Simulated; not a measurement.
**Gd2SO2: which magnetic order is lowest**

Aim: find out whether Gd2SO2 carries moments, and which collinear order costs least.

Calculated with an electronic-structure code; PBEsol with U = 6 eV on Gd f; plane-wave spin-polarised DFT, collinear, default PAW files, self-consistent single point.

This is a report of a sequence of runs, with most program output left out.

### 1. The structure

Symmetry: P-3m1, No. 164, trigonal system. The conventional cell has a = 3.851 Å, b = 3.851 Å, c = 6.664 Å, α = 90.00°, β = 90.00°, γ = 120.00°. Gd has 4 O at 2.33 to 2.40 Å and 3 S at 2.85 Å nearest. Nearest to S lie 6 Gd at 2.85 Å. O has 4 Gd at 2.33 to 2.40 Å nearest. Farther neighbours and most contacts between anions are not listed.

As a file:

```cif
data_structure
_symmetry_space_group_name_H-M 'P 1'
_symmetry_Int_Tables_number 1
_cell_length_a 3.8510
_cell_length_b 3.8510
_cell_length_c 6.6640
_cell_angle_alpha 90.000
_cell_angle_beta 90.000
_cell_angle_gamma 120.000
_cell_volume 85.59
loop_
_atom_site_label
_atom_site_type_symbol
_atom_site_fract_x
_atom_site_fract_y
_atom_site_fract_z
_atom_site_occupancy
Gd1 Gd 0.66667 0.33333 0.26800 1
Gd2 Gd 0.33333 0.66667 0.73200 1
S3 S 0.00000 0.00000 0.00000 1
O4 O 0.33333 0.66667 0.37200 1
O5 O 0.66667 0.33333 0.62800 1
```

### 2. Run 1 (ferro ++)

A self-consistent run from these starting moments shows which magnetic state they lead to.

All moments start parallel, the simplest order.

input.yaml reads:

```yaml
crystal:
  lattice:
    - [3.851, 0.0, 0.0]
    - [-1.9255, 3.33506383, 0.0]
    - [0.0, 0.0, 6.664]
  atoms:
    - { symbol: Gd, position: [0.6666666667, 0.3333333333, 0.268], spin: 7.0 }
    - { symbol: Gd, position: [0.3333333333, 0.6666666667, 0.732], spin: 7.0 }
    - { symbol: S, position: [0.0, 0.0, 0.0] }
    - { symbol: O, position: [0.3333333333, 0.6666666667, 0.372] }
    - { symbol: O, position: [0.6666666667, 0.3333333333, 0.628] }
magnetization:
  spin_polarized: true
kpoints:
  mp_grid: { grid: [8, 8, 4] }
hamiltonian:
  xc: pbesol
  hubbard:
    sites: [{ species: Gd, l: f, u_eff: 6.0 }]
    projectors: ortho-atomic
scf:
  occupations: { method: fermi_dirac, width: 0.05 }
  lower_state_search: "off"
checkpoint:
  write: ground.run
  compress: false
  write_wavefunctions: false
  write_every: 100000
```

On the command line:

```bash
$ dft run input.yaml --threads 4 --pin off --max-ram 8192MiB --backend cpu --events-out ev --progress --plain --runs-dir out
```

Elapsed: 4.7 s, on 4 threads of Arm Neoverse V2, shared host; peak memory 0.55 GiB.

Site moment by atom:

```csv
atom,site moment (μB)
Gd1,6.87
Gd2,6.87
S3,-0.03
O4,-0.04
O5,-0.04
```

The run ends ferromagnetic, with moments up to 6.87 μB.

### 3. Start 2: antiferro +−

Opposed moments come next; the k mesh has the same density, so that energies compare.

Changes to input.yaml since step 2:

```diff
@@ -7,3 +7,3 @@
     - { symbol: Gd, position: [0.6666666667, 0.3333333333, 0.268], spin: 7.0 }
-    - { symbol: Gd, position: [0.3333333333, 0.6666666667, 0.732], spin: 7.0 }
+    - { symbol: Gd, position: [0.3333333333, 0.6666666667, 0.732], spin: -7.0 }
     - { symbol: S, position: [0.0, 0.0, 0.0] }
```

Run time: 7.1 s. Hardware: 4 threads; peak memory 0.53 GiB; 27 s of CPU time.

Site moment by atom:

```csv
atom,site moment (μB)
Gd1,6.87
Gd2,-6.87
S3,0.00
O4,-0.03
O5,0.03
```

The run ends antiferromagnetic, with moments up to 6.87 μB, 1.01 meV an atom below the first run in free energy.

### 4. Run 3 (antiferro q=(0,1/2,0) +−−+)

Wavevectors q are in fractions of the reciprocal vectors of the first cell as typed.

This order needs a doubled cell of 10 atoms.

input.yaml, the sections that differ from step 3:

```yaml
crystal:
  lattice:
    - [3.851, 0.0, 0.0]
    - [-3.851, 6.67012766, 0.0]
    - [0.0, 0.0, 6.664]
  atoms:
    - { symbol: Gd, position: [0.6666666667, 0.1666666666, 0.268], spin: 7.0 }
    - { symbol: Gd, position: [0.6666666667, 0.6666666666, 0.268], spin: -7.0 }
    - { symbol: Gd, position: [0.3333333333, 0.3333333334, 0.732], spin: -7.0 }
    - { symbol: Gd, position: [0.3333333333, 0.8333333333, 0.732], spin: 7.0 }
    - { symbol: S, position: [0.0, 0.0, 0.0] }
    - { symbol: S, position: [0.0, 0.5, 0.0] }
    - { symbol: O, position: [0.3333333333, 0.3333333334, 0.372] }
    - { symbol: O, position: [0.3333333333, 0.8333333333, 0.372] }
    - { symbol: O, position: [0.6666666667, 0.1666666666, 0.628] }
    - { symbol: O, position: [0.6666666667, 0.6666666666, 0.628] }
kpoints:
  mp_grid: { grid: [8, 4, 4] }
# magnetization, hamiltonian, scf, checkpoint: as in step 3
```

It took 30 s on 4 threads; peak memory 1.5 GiB; 2 min of CPU time.

Site moment by atom:

```csv
atom,site moment (μB)
Gd1,6.87
Gd2,-6.87
Gd3,-6.87
Gd4,6.87
S5,-0.01
S6,0.01
O7,0.00
O8,0.00
O9,0.00
O10,0.00
```

The run ends antiferromagnetic, with moments up to 6.87 μB, 0.751 meV an atom below the first run in free energy.

### 5. Start 4: antiferro q=(0,0,1/2) +−−+

The cell is doubled to 10 atoms to hold this order.

This run holds the same structure in another cell (b 7.702 → 3.851 Å, c 6.664 → 13.328 Å).

input.yaml, the sections that differ from step 4:

```yaml
crystal:
  lattice:
    - [3.851, 0.0, 0.0]
    - [-1.9255, 3.33506383, 0.0]
    - [0.0, 0.0, 13.328]
  atoms:
    - { symbol: Gd, position: [0.6666666667, 0.3333333333, 0.134], spin: 7.0 }
    - { symbol: Gd, position: [0.6666666667, 0.3333333333, 0.634], spin: -7.0 }
    - { symbol: Gd, position: [0.3333333333, 0.6666666667, 0.366], spin: -7.0 }
    - { symbol: Gd, position: [0.3333333333, 0.6666666667, 0.866], spin: 7.0 }
    - { symbol: S, position: [0.0, 0.0, 0.0] }
    - { symbol: S, position: [0.0, 0.0, 0.5] }
    - { symbol: O, position: [0.3333333333, 0.6666666667, 0.186] }
    - { symbol: O, position: [0.3333333333, 0.6666666667, 0.686] }
    - { symbol: O, position: [0.6666666667, 0.3333333333, 0.314] }
    - { symbol: O, position: [0.6666666667, 0.3333333333, 0.814] }
kpoints:
  mp_grid: { grid: [8, 8, 2] }
# magnetization, hamiltonian, scf, checkpoint: as in step 4
```

The job ended after 6.4 s (4 threads; peak memory 0.97 GiB; 24 s of CPU time).

The run ends antiferromagnetic, with moments up to 6.87 μB, 0.275 meV an atom below the first run in free energy.

### 6. Order 5, typed as antiferro q=(0,1/2,1/2) +−+−

The cell is doubled to 10 atoms to hold this order.

This run holds the same structure in another cell (b 3.851 → 7.702 Å, c 13.328 → 7.697 Å, α 90.0 → 60.0°, β 90.0 → 104.5°).

input.yaml, the sections that differ from step 5:

```yaml
crystal:
  lattice:
    - [3.851, 0.0, 0.0]
    - [-3.851, 6.67012766, 0.0]
    - [-1.9255, 3.33506383, 6.664]
  atoms:
    - { symbol: Gd, position: [0.6666666667, 0.0326666666, 0.268], spin: 7.0 }
    - { symbol: Gd, position: [0.6666666667, 0.5326666666, 0.268], spin: -7.0 }
    - { symbol: Gd, position: [0.3333333333, 0.9673333334, 0.732], spin: 7.0 }
    - { symbol: Gd, position: [0.3333333333, 0.4673333333, 0.732], spin: -7.0 }
    - { symbol: S, position: [0.0, 0.0, 0.0] }
    - { symbol: S, position: [0.0, 0.5, 0.0] }
    - { symbol: O, position: [0.3333333333, 0.1473333333, 0.372] }
    - { symbol: O, position: [0.3333333333, 0.6473333334, 0.372] }
    - { symbol: O, position: [0.6666666667, 0.8526666666, 0.628] }
    - { symbol: O, position: [0.6666666667, 0.3526666666, 0.628] }
kpoints:
  mp_grid: { grid: [8, 8, 8] }
# magnetization, hamiltonian, scf, checkpoint: as in step 5
```

The job ended after 84 s (4 threads; peak memory 3.4 GiB).

The run ends antiferromagnetic, with moments up to 6.87 μB, 0.688 meV an atom below the first run in free energy.

### 7. Energies of the orders

Lowest of the starts tried; no proof of the ground state. Ranking, by row:

```csv
typed order,final state,order kept,energy over the lowest (meV an atom),energy (meV a magnetic atom),largest moment (μB),net moment (μB a cell),atoms
antiferro +-,antiferromagnetic,yes,0,0,6.869,0,5
"antiferro q=(0,1/2,0) +--+",antiferromagnetic,yes,0.257,0.643,6.867,0,10
"antiferro q=(0,1/2,1/2) +-+-",antiferromagnetic,yes,0.32,0.8,6.867,0,10
"antiferro q=(0,0,1/2) +--+",antiferromagnetic,yes,0.733,1.832,6.867,0,10
ferro ++,ferromagnetic,yes,1.008,2.52,6.866,14,5
```

### 8. Do the couplings give these energies?

Couplings from a run on the lowest state (constrained moments), the nearest shells, then any above a tenth of the largest J:

```csv
pair,distance (Å),mean J (meV),range within the shell (meV)
Gd–Gd,3.81,-0.122,0
Gd–Gd,3.85,-0.0868,0
Gd–Gd,4.21,-0.110,0
Gd–Gd,5.42,-0.00441,0
Gd–Gd,5.70,-0.198,0
Gd–Gd,6.65,0.00107,0
Gd–Gd,6.66,7.5e-4,0
Gd–Gd,6.88,0.00219,0
```

With E = −Σ J e·e over ordered pairs, summed pair by pair out to 11.68 Å, the orders cost (meV a magnetic atom):

```csv
typed order,self-consistent,from the couplings
antiferro +-,0.0,0.0
"antiferro q=(0,1/2,0) +--+",0.6,1.0
"antiferro q=(0,1/2,1/2) +-+-",0.8,1.2
"antiferro q=(0,0,1/2) +--+",1.8,1.8
ferro ++,2.5,2.6
```

### 9. Results

```json
{"lowest state found": "antiferromagnetic (typed antiferro +−)", "largest site moment in that state": "6.87 μB", "net moment a cell in that state": "0 μB", "next state": "antiferromagnetic, 0.643 meV a magnetic atom higher"}
```

In words: Of the runs that finished, the antiferromagnetic state from the start «antiferro +−» lies lowest, with moments up to 6.87 μB, 0.64 meV a magnetic atom below the next, another antiferromagnetic state. The two lowest states lie so close that the mesh, the functional or spin–orbit coupling could swap them. The moments on Gd change by no more than 1 % between the orders, so they keep their size. The couplings rank the orders as the self-consistent runs do; the largest miss is 0.402 meV, on an order at 0.800 meV.

What this leaves open: The k meshes of the cells are not all equivalent, which blurs small differences. Only 5 distinct end states were reached, which is no proof of the ground state: further patterns and wavevectors are not in the ranking. The cell is a database entry; whether it is the phase that this substance takes at low temperature was not checked, so the results belong to this structure alone. The program's own search for lower states was off in the run that this rests on. The 4f shell is half filled, so it carries no orbital moment to first order.

[Logs and program files are shortened in this print: banners, set-up blocks, solver, clock and traceback lines can be left out without a mark of their own.]

[Logs are printed without paths, hosts, clocks, repeated set-up lines and the standing remarks that a program may print on its own settings, such as how far it seeks lower states.]

[Hosts, paths, dates, database ids (printed as entryN), source tags and the programs' standing remarks are cut or masked in the printed files.]

[Where a cell is said to come from a database of computed structures, the database is the Materials Project.]
